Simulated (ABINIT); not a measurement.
# LiH (Fm-3m): G0W0 in ABINIT against the exchange cutoff, part 2 of 2

Wanted: the cheapest exchange cutoff that holds the gap of LiH (Fm-3m).

ABINIT 10.8.3; PBE and many-body steps on it, plane waves. Known limits of the many-body steps: not at the basis limit.

So far. Step 2 (Screening, 6×6×6 mesh, 29 bands, screening to 130.6 eV): Local fields lower ε∞ by 9 %.

The database entry behind the starting cell differs from later determinations by our own check (the deuteride, about 0.2 % short), so it need not match the best structure at ambient conditions.

## Step 5: 13.2 Ha

Level of this step: G0W0 on PBE, plane waves, norm-conserving pseudopotentials (ABINIT).

The self-energy is evaluated for the states that the input lists, and the levels follow from it, in one-shot runs by the linearised quasiparticle equation.

Input file run.abi:

```
acell 3*1.0 Angstrom
rprim 
  0.000000000000 2.036750000000 2.036750000000
  2.036750000000 -0.000000000000 2.036750000000
  2.036750000000 2.036750000000 -0.000000000000
ntypat 2
znucl 3 1
natom 2
typat 1 2
xred 
  0.000000000000 0.000000000000 0.000000000000
  0.500000000000 0.500000000000 0.500000000000
pp_dirpath "pseudos"
pseudos "Li.upf, H.upf"
ecut 33
ngkpt 6 6 6
nshiftk 1
shiftk 0 0 0
kptopt 1
chksymbreak 0
istwfk *1
occopt 1
irdwfk 1
optdriver 4
nband 29
gwcalctyp 0
ecutsigx 13.2
symsigma 1
nkptgw 2
kptgw 
  0.5000000000 0.5000000000 0.0000000000
  0.0000000000 0.0000000000 0.0000000000
bdgw 
  1 5
  1 6
ecuteps 4.8
irdscr 1
ppmodel 1
indata_prefix "in"
outdata_prefix "out"
tmpdata_prefix "tmp"
```

The run is started by

```sh
$ OMP_NUM_THREADS=1 mpirun -n 4 abinit run.abi > log
```

Output:

```text
.Version 10.8.3 of ABINIT. v10.8.2 released Aug 2026.

 Symmetries : space group Fm -3 m (#225); Bravais cF (face-center cubic)
[... echo of the input left out ...]
== DATASET  1 ==================================================================
-   mpi_nproc: 4, omp_nthreads: 1 (-1 if OMP is not activated)

--- !DatasetInfo
iteration_state: {dtset: 1, }
dimensions: {natom: 2, nkpt: 16, mband: 29, nsppol: 1, nspinor: 1, nspden: 1, mpw: 1056, }
cutoff_energies: {ecut:  33.0, pawecutdg:  -1.0, }
[...]
Band     E0 <VxcDFT>   SigX SigC(E0)      Z dSigC/dE  Sig(E)    E-E0       E
[...]
5  17.057  -8.963  -2.420  -5.275   0.695  -0.439  -8.083   0.881  17.937
        6  17.057  -8.963  -2.420  -5.275   0.695  -0.439  -8.083   0.881  17.937

== END DATASET(S) ==============================================================
================================================================================

 -outvars: echo values of variables after computation  --------
           etotal      0.0000000000E+00
            nband          29
             nkpt          16
          spgroup         225
 [... the other variables as echoed above ...]

 Calculation completed.
```

Wall time 3 s (4 MPI ranks of Arm Neoverse N1, shared host); peak memory 0.1 GiB.

Numbers from this step:

```yaml
g0w0_gap_on_the_points_computed: 4.822 eV
starting_gap_on_the_mesh: 3.022 eV
k_of_the_valence_top: 0.5, 0.5, 0
k_of_the_conduction_bottom: 0.5, 0.5, 0
least_direct_g0w0_gap_on_the_computed_points: 4.822 eV
```

The gap on the mesh goes from 3.02 eV to 4.82 eV, a correction of +1.80 eV.

## Step 6: 23.1 Ha

Changes to run.abi since step 5:

```diff
@@ -26,3 +26,3 @@
 gwcalctyp 0
-ecutsigx 13.2
+ecutsigx 23.1
 symsigma 1
```

Output:

```text
.Version 10.8.3 of ABINIT. v10.8.2 released Aug 2026.

 Symmetries : space group Fm -3 m (#225); Bravais cF (face-center cubic)
[... echo of the input left out ...]
== DATASET  1 ==================================================================
-   mpi_nproc: 4, omp_nthreads: 1 (-1 if OMP is not activated)

--- !DatasetInfo
iteration_state: {dtset: 1, }
dimensions: {natom: 2, nkpt: 16, mband: 29, nsppol: 1, nspinor: 1, nspden: 1, mpw: 1056, }
cutoff_energies: {ecut:  33.0, pawecutdg:  -1.0, }
[...]
Band     E0 <VxcDFT>   SigX SigC(E0)      Z dSigC/dE  Sig(E)    E-E0       E
[...]
5  17.057  -8.963  -2.436  -5.275   0.695  -0.439  -8.093   0.870  17.926
        6  17.057  -8.963  -2.436  -5.275   0.695  -0.439  -8.093   0.870  17.926

== END DATASET(S) ==============================================================
================================================================================

 -outvars: echo values of variables after computation  --------
           etotal      0.0000000000E+00
            nband          29
             nkpt          16
          spgroup         225
 [... the other variables as echoed above ...]

 Calculation completed.
```

The job ended after 3 s (4 MPI ranks; peak memory 0.1 GiB).

This step gave:

- G0W0 gap on the points computed: 4.827 eV
- starting gap on the mesh: 3.022 eV
- k of the valence top: 0.5, 0.5, 0
- k of the conduction bottom: 0.5, 0.5, 0
- least direct G0W0 gap on the computed points: 4.827 eV

Against the run before, the gap moves by +0.005 eV.

## Step 7: 33 Ha

Changes to run.abi since step 6:

```diff
@@ -26,3 +26,3 @@
 gwcalctyp 0
-ecutsigx 23.1
+ecutsigx 33
 symsigma 1
```

Output:

```text
.Version 10.8.3 of ABINIT. v10.8.2 released Aug 2026.

 Symmetries : space group Fm -3 m (#225); Bravais cF (face-center cubic)
[... echo of the input left out ...]
== DATASET  1 ==================================================================
-   mpi_nproc: 4, omp_nthreads: 1 (-1 if OMP is not activated)

--- !DatasetInfo
iteration_state: {dtset: 1, }
dimensions: {natom: 2, nkpt: 16, mband: 29, nsppol: 1, nspinor: 1, nspden: 1, mpw: 1056, }
cutoff_energies: {ecut:  33.0, pawecutdg:  -1.0, }
[...]
Band     E0 <VxcDFT>   SigX SigC(E0)      Z dSigC/dE  Sig(E)    E-E0       E
[...]
5  17.057  -8.963  -2.437  -5.275   0.695  -0.439  -8.094   0.869  17.926
        6  17.057  -8.963  -2.437  -5.275   0.695  -0.439  -8.094   0.869  17.926

== END DATASET(S) ==============================================================
================================================================================

 -outvars: echo values of variables after computation  --------
           etotal      0.0000000000E+00
            nband          29
             nkpt          16
          spgroup         225
 [... the other variables as echoed above ...]

 Calculation completed.
```

The job ended after 3.1 s (4 MPI ranks; peak memory 0.37 GiB).

Numbers from this step:

```
G0W0 gap on the points computed              : 4.826 eV
starting gap on the mesh                     : 3.022 eV
k of the valence top                         : 0.5, 0.5, 0
k of the conduction bottom                   : 0.5, 0.5, 0
least direct G0W0 gap on the computed points : 4.826 eV
```

Against the run before, the gap moves by −0.001 eV.

## Step 8: Side by side

Times are wall times on 4 MPI ranks of Arm Neoverse N1, shared host, good to a factor of about two. A run's time includes the screening step that it read.

```
    run   mesh  bands  screening cutoff (eV)  DFT gap (eV)  gap on the mesh (eV)  direct (eV)  ε∞ used   time
 3.3 Ha  6×6×6     29                  130.6         3.022                 4.594        4.594     4.18  7.7 s
 6.6 Ha  6×6×6     29                  130.6         3.022                 4.803        4.803     4.18  8.2 s
13.2 Ha  6×6×6     29                  130.6         3.022                 4.822        4.822     4.18  8.2 s
23.1 Ha  6×6×6     29                  130.6         3.022                 4.827        4.827     4.18  8.2 s
  33 Ha  6×6×6     29                  130.6         3.022                 4.826        4.826     4.18  8.3 s
```

## Step 9: Summary of results

```
3.3 Ha       : 4.594 eV
6.6 Ha       : 4.803 eV
13.2 Ha      : 4.822 eV
23.1 Ha      : 4.827 eV
33 Ha        : 4.826 eV
known limits : not at the basis limit
```

**Reading.** The setting moved: exchange cutoff. From 3.3 Ha to 33 Ha the gap moves by +0.23 eV. It holds to 0.03 eV from 6.6 Ha on. Bands and screening cutoff are coupled, so a series along one setting does not show full convergence. Below the screening cutoff the correlation part is cut too. Bands and cutoff are finite, so the gap is not at the basis limit. The miss can reach some tenths of an eV and take either sign; the mesh is an error of its own. In the G0W0 runs levels were corrected at 2 k points alone, so a gap called «on the mesh» is the least over those, and an edge elsewhere would be missed.

[Paths, hosts, dates, memory and timing lines, banners, echoed tables and standing remarks are left out of the program output.]

[Logs are printed without paths, hosts, clocks, repeated set-up lines and the standing remarks that a program may print on its own settings, such as how far it seeks lower states.]

[Runs of the session that timed out or met a known fault of the program may be left out.]

[Hosts, paths, dates, database ids (printed as entryN), source tags and the programs' standing remarks are cut or masked in the printed files.]

[G0W0 gaps are taken among the corrected bands and points alone; a level outside them can change the order at an edge.]

[Where the unnamed code stands beside ABINIT at settings called matched, ABINIT's density can come from a denser mesh and the files from another edition; pairs whose starting gaps differed by over 0.03 eV were left out, so agreement reads better than it is.]
